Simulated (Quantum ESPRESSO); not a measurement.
## Grüneisen parameters and expansion of MgS (Fm-3m)

Wanted: mode Grüneisen parameters of MgS and a free-energy fit over volumes.

What experiment has found for this phase:
- heat capacity C_P per formula unit 45.6 J/mol/K near room temperature (given in “High-Throughput Prediction of Finite-Temperature Properties using the Quasi-Harmonic Approximation”, 2016, arXiv:1603.06924)

Main program and level: Quantum ESPRESSO 7.5; DFT PBEsol, scalar-relativistic, plane waves, GBRV ultrasoft pseudopotentials.

## Step 1: The structure

The structure is cubic, space group Fm-3m (No. 225). The conventional cell has a = 5.203 Å, b = 5.203 Å, c = 5.203 Å, α = 90.00°, β = 90.00°, γ = 90.00°. Mg has 6 S at 2.60 Å nearest. Nearest to S lie 6 Mg at 2.60 Å. Farther neighbours and most contacts between anions are not listed.

## Step 2: Probe on a coarse mesh

A cheap single point shows whether the cell is a metal or an insulator and how far it is from rest; that sets the k-mesh and the occupations of what follows.

Contents of probe.in:

```
&control
   calculation = 'scf'
   prefix = 'x'
   outdir = './tmp'
   pseudo_dir = './pseudo'
   tprnfor = .true.
   tstress = .true.
   verbosity = 'high'
/
&system
   ibrav = 0
   nat = 2
   ntyp = 2
   ecutwfc = 45.0
   ecutrho = 270.0
   occupations = 'smearing'
   smearing = 'gaussian'
   degauss = 0.01
/
&electrons
   conv_thr = 1.0d-07
   mixing_beta = 0.7
   electron_maxstep = 100
/
ATOMIC_SPECIES
 Mg     24.3050  Mg.upf
 S      32.0600  S.upf
CELL_PARAMETERS angstrom
     0.000000000    2.601650000    2.601650000
     2.601650000    0.000000000    2.601650000
     2.601650000    2.601650000    0.000000000
ATOMIC_POSITIONS crystal
 Mg     0.000000000   0.000000000   0.000000000
 S      0.500000000   0.500000000   0.500000000
K_POINTS automatic
 6 6 6 0 0 0
```

Started as:

```
$ OMP_NUM_THREADS=1 mpirun -n 8 pw.x -nk 8 -in probe.in > probe.out
```

The program printed:

```text
Program PWSCF v.7.5

     This program is part of the open-source Quantum ESPRESSO suite
     for quantum simulation of materials; please cite
         "P. Giannozzi et al., J. Phys.:Condens. Matter 21 395502 (2009);
         "P. Giannozzi et al., J. Phys.:Condens. Matter 29 465901 (2017);
         "P. Giannozzi et al., J. Chem. Phys. 152 154105 (2020);
     in publications or presentations arising from this work. More details at

     Message from routine setup:
     using ibrav=0 with symmetry is DISCOURAGED, use correct ibrav instead

     G-vector sticks info
     --------------------
     sticks:   dense  smooth     PW     G-vecs:    dense   smooth      PW
     Sum         913     595    187                17933     9721    1687

     Using Slab Decomposition

     bravais-lattice index     =            0
     lattice parameter (alat)  =       6.9528  a.u.
     unit-cell volume          =     237.6694 (a.u.)^3
     number of atoms/cell      =            2
     number of atomic types    =            2
     number of electrons       =        16.00
     number of Kohn-Sham states=           12
     kinetic-energy cutoff     =      45.0000  Ry
     charge density cutoff     =     270.0000  Ry
     scf convergence threshold =      1.0E-07
     mixing beta               =       0.7000
     number of iterations used =            8  plain     mixing
     Exchange-correlation= SLA  PW   PSX  PSC
                           (   1   4  10   8   0   0   0)

     celldm(1)=   6.952848  celldm(2)=   0.000000  celldm(3)=   0.000000
     celldm(4)=   0.000000  celldm(5)=   0.000000  celldm(6)=   0.000000

     crystal axes: (cart. coord. in units of alat)
               a(1) = (   0.000000   0.707107   0.707107 )
               a(2) = (   0.707107   0.000000   0.707107 )
               a(3) = (   0.707107   0.707107   0.000000 )

     reciprocal axes: (cart. coord. in units 2 pi/alat)
               b(1) = ( -0.707107  0.707107  0.707107 )
               b(2) = (  0.707107 -0.707107  0.707107 )
               b(3) = (  0.707107  0.707107 -0.707107 )

     PseudoPot. # 1 for Mg read from file:
     ./pseudo/Mg.upf
     Pseudo is Ultrasoft, Zval = 10.0
     Using radial grid of  821 points,  7 beta functions with:
                l(1) =   0
                l(2) =   0
                l(3) =   0
                l(4) =   1
                l(5) =   1
                l(6) =   2
                l(7) =   2
     Q(r) pseudized with  8 coefficients,  rinner =    1.200   1.200   1.200
                                                       1.200   1.200

     PseudoPot. # 2 for S  read from file:
     ./pseudo/S.upf
     Pseudo is Ultrasoft + core correction, Zval =  6.0
     Using radial grid of  907 points,  6 beta functions with:
                l(1) =   0
                l(2) =   0
                l(3) =   1
                l(4) =   1
                l(5) =   2
                l(6) =   2
     Q(r) pseudized with  8 coefficients,  rinner =    1.300   1.300   1.300
                                                       1.300   1.300

     atomic species   valence    mass     pseudopotential
     Mg               10.00    24.30500     Mg( 1.00)
     S                 6.00    32.06000     S ( 1.00)

     48 Sym. Ops., with inversion, found

                                    s                        frac. trans.

      isym =  1     identity

 cryst.   s( 1) = (     1          0          0      )
                  (     0          1          0      )
                  (     0          0          1      )

 cart.    s( 1) = (  1.0000000 -0.0000000  0.0000000 )
                  ( -0.0000000  1.0000000  0.0000000 )
                  ( -0.0000000  0.0000000  1.0000000 )

      isym =  2     180 deg rotation - cart. axis [0,0,1]

 cryst.   s( 2) = (     0          1         -1      )
                  (     1          0         -1      )
                  (     0          0         -1      )

 cart.    s( 2) = ( -1.0000000  0.0000000  0.0000000 )
                  (  0.0000000 -1.0000000  0.0000000 )
                  (  0.0000000 -0.0000000  1.0000000 )

      isym =  3     180 deg rotation - cart. axis [0,1,0]

 cryst.   s( 3) = (     0         -1          1      )
                  (     0         -1          0      )
                  (     1         -1          0      )

 cart.    s( 3) = ( -1.0000000 -0.0000000 -0.0000000 )
                  (  0.0000000  1.0000000 -0.0000000 )
                  (  0.0000000  0.0000000 -1.0000000 )

      isym =  4     180 deg rotation - cart. axis [1,0,0]

 cryst.   s( 4) = (    -1          0          0      )
                  (    -1          0          1      )
                  (    -1          1          0      )

 cart.    s( 4) = (  1.0000000  0.0000000 -0.0000000 )
                  ( -0.0000000 -1.0000000 -0.0000000 )
                  ( -0.0000000 -0.0000000 -1.0000000 )

      isym =  5     180 deg rotation - cart. axis [1,1,0]

 cryst.   s( 5) = (    -1          0          1      )
[...]
cart.    s( 5) = ( -0.0000000  1.0000000 -0.0000000 )
[...]
isym =  6     180 deg rotation - cart. axis [1,-1,0]

 cryst.   s( 6) = (     0         -1          0      )
[...]
cart.    s( 6) = (  0.0000000 -1.0000000 -0.0000000 )
[...]
isym =  7      90 deg rotation - cart. axis [0,0,-1]

 cryst.   s( 7) = (     0          1          0      )
[...]
cart.    s( 7) = (  0.0000000  1.0000000  0.0000000 )
[...]
isym =  8      90 deg rotation - cart. axis [0,0,1]

 cryst.   s( 8) = (     1          0         -1      )
[...]
cart.    s( 8) = ( -0.0000000 -1.0000000  0.0000000 )
[...]
isym =  9     180 deg rotation - cart. axis [1,0,1]

 cryst.   s( 9) = (    -1          1          0      )
[...]
cart.    s( 9) = (  0.0000000  0.0000000  1.0000000 )
[...]
isym = 10     180 deg rotation - cart. axis [-1,0,1]

 cryst.   s(10) = (     0          0         -1      )
[...]
cart.    s(10) = ( -0.0000000  0.0000000 -1.0000000 )
[...]
isym = 11      90 deg rotation - cart. axis [0,1,0]

 cryst.   s(11) = (     0          0          1      )
[...]
cart.    s(11) = ( -0.0000000 -0.0000000  1.0000000 )
[...]
isym = 12      90 deg rotation - cart. axis [0,-1,0]

 cryst.   s(12) = (     1         -1          0      )
[...]
10.5766  12.9823  12.9823  16.2583

     occupation numbers
     1.0000   1.0000   1.0000   1.0000   1.0000   1.0000   1.0000   1.0000
     0.0000   0.0000   0.0000   0.0000

          k = 0.2357 0.0000-0.0000 (  1219 PWs)   bands (ev):

   -68.1854 -35.1432 -35.1422 -35.1422  -6.1415   4.6216   5.6439   5.6439
    11.4174  12.5414  13.9827  15.1283

     occupation numbers
     1.0000   1.0000   1.0000   1.0000   1.0000   1.0000   1.0000   1.0000
     0.0000   0.0000   0.0000   0.0000

          k = 0.3536 0.1179-0.1179 (  1218 PWs)   bands (ev):

   -68.1852 -35.1456 -35.1428 -35.1427  -5.6208   2.9790   5.1635   5.2876
    11.3780  12.6287  13.5555  14.9136

     occupation numbers
     1.0000   1.0000   1.0000   1.0000   1.0000   1.0000   1.0000   1.0000
     0.0000   0.0000   0.0000   0.0000

          k =-0.2357-0.4714 0.4714 (  1213 PWs)   bands (ev):

   -68.1851 -35.1476 -35.1435 -35.1429  -5.0884   1.7081   4.5668   5.2506
    11.1650  12.5479  13.9733  15.4843

     occupation numbers
     1.0000   1.0000   1.0000   1.0000   1.0000   1.0000   1.0000   1.0000
     0.0000   0.0000   0.0000   0.0000

          k =-0.1179-0.3536 0.3536 (  1204 PWs)   bands (ev):

   -68.1852 -35.1471 -35.1437 -35.1425  -5.2248   2.0123   4.3711   5.5541
    11.6833  12.6723  13.6755  15.2804

     occupation numbers
     1.0000   1.0000   1.0000   1.0000   1.0000   1.0000   1.0000   1.0000
     0.0000   0.0000   0.0000   0.0000

          k = 0.0000-0.2357 0.2357 (  1225 PWs)   bands (ev):

[...]
occupation numbers
[...]
k = 0.4714 0.0000-0.0000 (  1218 PWs)   bands (ev):

[...]
occupation numbers
[...]
k =-0.1179-0.5893 0.5893 (  1211 PWs)   bands (ev):

[...]
occupation numbers
[...]
k =-0.0000-0.4714 0.4714 (  1196 PWs)   bands (ev):

[...]
occupation numbers
[...]
k =-0.7071 0.0000 0.0000 (  1234 PWs)   bands (ev):

   -68.1851 -35.1476 -35.1442 -35.1442  -4.7957   1.9340   4.4798   4.4798
     8.8866  10.4163  18.0526  19.4655

     occupation numbers
     1.0000   1.0000   1.0000   1.0000   1.0000   1.0000   1.0000   1.0000
     0.0000   0.0000   0.0000   0.0000

          k =-0.2357-0.4714 0.7071 (  1216 PWs)   bands (ev):

   -68.1851 -35.1465 -35.1443 -35.1431  -5.1423   2.4492   3.9564   4.9308
    11.4025  12.6595  13.3728  15.9152

     occupation numbers
     1.0000   1.0000   1.0000   1.0000   1.0000   1.0000   1.0000   1.0000
     0.0000   0.0000   0.0000   0.0000

          k =-0.1179-0.3536 0.5893 (  1198 PWs)   bands (ev):

   -68.1851 -35.1467 -35.1450 -35.1435  -4.8619   2.2081   3.4282   4.5735
    11.4414  12.7707  14.7364  14.9942

     occupation numbers
     1.0000   1.0000   1.0000   1.0000   1.0000   1.0000   1.0000   1.0000
     0.0000   0.0000   0.0000   0.0000

          k =-0.7071 0.2357 0.0000 (  1200 PWs)   bands (ev):

   -68.1850 -35.1467 -35.1450 -35.1441  -4.7598   2.3802   3.5643   3.9397
    10.5324  12.2595  15.2376  15.8382

     occupation numbers
     1.0000   1.0000   1.0000   1.0000   1.0000   1.0000   1.0000   1.0000
     0.0000   0.0000   0.0000   0.0000

     the Fermi energy is     8.1174 ev

!    total energy              =    -149.34590494 Ry
     estimated scf accuracy    <          6.8E-09 Ry
     smearing contrib. (-TS)   =      -0.00000000 Ry
     internal energy E=F+TS    =    -149.34590494 Ry

     The total energy is F=E-TS. E is the sum of the following terms:
     one-electron contribution =     -98.58114050 Ry
     hartree contribution      =      51.05615319 Ry
     xc contribution           =     -25.10744110 Ry
     ewald contribution        =     -76.71347653 Ry

     convergence has been achieved in   6 iterations

     Forces acting on atoms (cartesian axes, Ry/au):

     atom    1 type  1   force =     0.00000000   -0.00000000    0.00000000
     atom    2 type  2   force =     0.00000000    0.00000000    0.00000000
     The non-local contrib.  to forces
     atom    1 type  1   force =     0.00000000   -0.00000000   -0.00000000
     atom    2 type  2   force =    -0.00000000    0.00000000    0.00000000
     The ionic contribution  to forces
     atom    1 type  1   force =    -0.00000000   -0.00000000   -0.00000000
     atom    2 type  2   force =    -0.00000000    0.00000000   -0.00000000
     The local contribution  to forces
     atom    1 type  1   force =     0.00000000   -0.00000000    0.00000000
     atom    2 type  2   force =     0.00000000    0.00000000    0.00000000
     The core correction contribution to forces
     atom    1 type  1   force =     0.00000000    0.00000000    0.00000000
     atom    2 type  2   force =     0.00000000   -0.00000000    0.00000000
     The Hubbard contrib.    to forces
     atom    1 type  1   force =     0.00000000    0.00000000    0.00000000
     atom    2 type  2   force =     0.00000000    0.00000000    0.00000000
     The SCF correction term to forces
     atom    1 type  1   force =    -0.00000000    0.00000000    0.00000000
     atom    2 type  2   force =    -0.00000000   -0.00000000   -0.00000000

     Total force =     0.000000     Total SCF correction =     0.000000

     Computing stress (Cartesian axis) and pressure

          total   stress  (Ry/bohr**3)                   (kbar)     P=      -10.21
  -0.00006941   0.00000000   0.00000000          -10.21        0.00        0.00
   0.00000000  -0.00006941   0.00000000            0.00      -10.21        0.00
   0.00000000   0.00000000  -0.00006941            0.00        0.00      -10.21

     kinetic stress (kbar)   9807.52      0.00     -0.00
                                0.00   9807.52     -0.00
                               -0.00     -0.00   9807.52

     local   stress (kbar)  -5564.21     -0.00     -0.00
                               -0.00  -5564.21      0.00
                               -0.00      0.00  -5564.21

     nonloc. stress (kbar)   5426.58      0.00      0.00
                                0.00   5426.58      0.00
                                0.00      0.00   5426.58

     hartree stress (kbar)  10533.71      0.00      0.00
                                0.00  10533.71      0.00
                                0.00      0.00  10533.71

     exc-cor stress (kbar)  -1966.18     -0.00      0.00
                               -0.00  -1966.18      0.00
                                0.00      0.00  -1966.18

     corecor stress (kbar)  -2420.40     -0.00      0.00
                               -0.00  -2420.40      0.00
                                0.00      0.00  -2420.40

     ewald   stress (kbar) -15827.23      0.00      0.00
                                0.00 -15827.23      0.00
                                0.00      0.00 -15827.23

     hubbard stress (kbar)      0.00      0.00      0.00
                                0.00      0.00      0.00
                                0.00      0.00      0.00

     DFT-D   stress (kbar)      0.00      0.00      0.00
[...]
XDM     stress (kbar)      0.00      0.00      0.00
[...]
dft-nl  stress (kbar)      0.00      0.00      0.00
                                0.00      0.00      0.00
                                0.00      0.00      0.00

     TS-vdW  stress (kbar)      0.00      0.00      0.00
                                0.00      0.00      0.00
                                0.00      0.00      0.00

     MDB     stress (kbar)      0.00      0.00      0.00
                                0.00      0.00      0.00
                                0.00      0.00      0.00

     3D-RISM stress (kbar)      0.00      0.00      0.00
                                0.00      0.00      0.00
                                0.00      0.00      0.00

     Writing all to output data dir ./tmp/x.save/ :
     XML data file, charge density, pseudopotentials, collected wavefunctions

   JOB DONE.
```

Elapsed: 2.1 s, on 8 MPI ranks of Arm Neoverse V2, shared host; 15 s of CPU time.

This step gave:

| Item | Value |
| --- | --- |
| volume per atom | 17.61 Å³ |
| pressure | -1.021 GPa |
| gap on the k-mesh | 2.704 eV |

The start is under -1.0 GPa at this level and looks like an insulator or semiconductor on this mesh.

[end of part 1 of 8]

[Logs are printed without paths, hosts, clocks, repeated set-up lines and the standing remarks that a program may print on its own settings, such as how far it seeks lower states.]

[Hosts, paths, dates, database ids (printed as entryN), source tags and the programs' standing remarks are cut or masked in the printed files.]

[A step with changed settings may run another functional than the one named; its input shows which.]

[Of the runs on displaced cells, only some may be shown.]
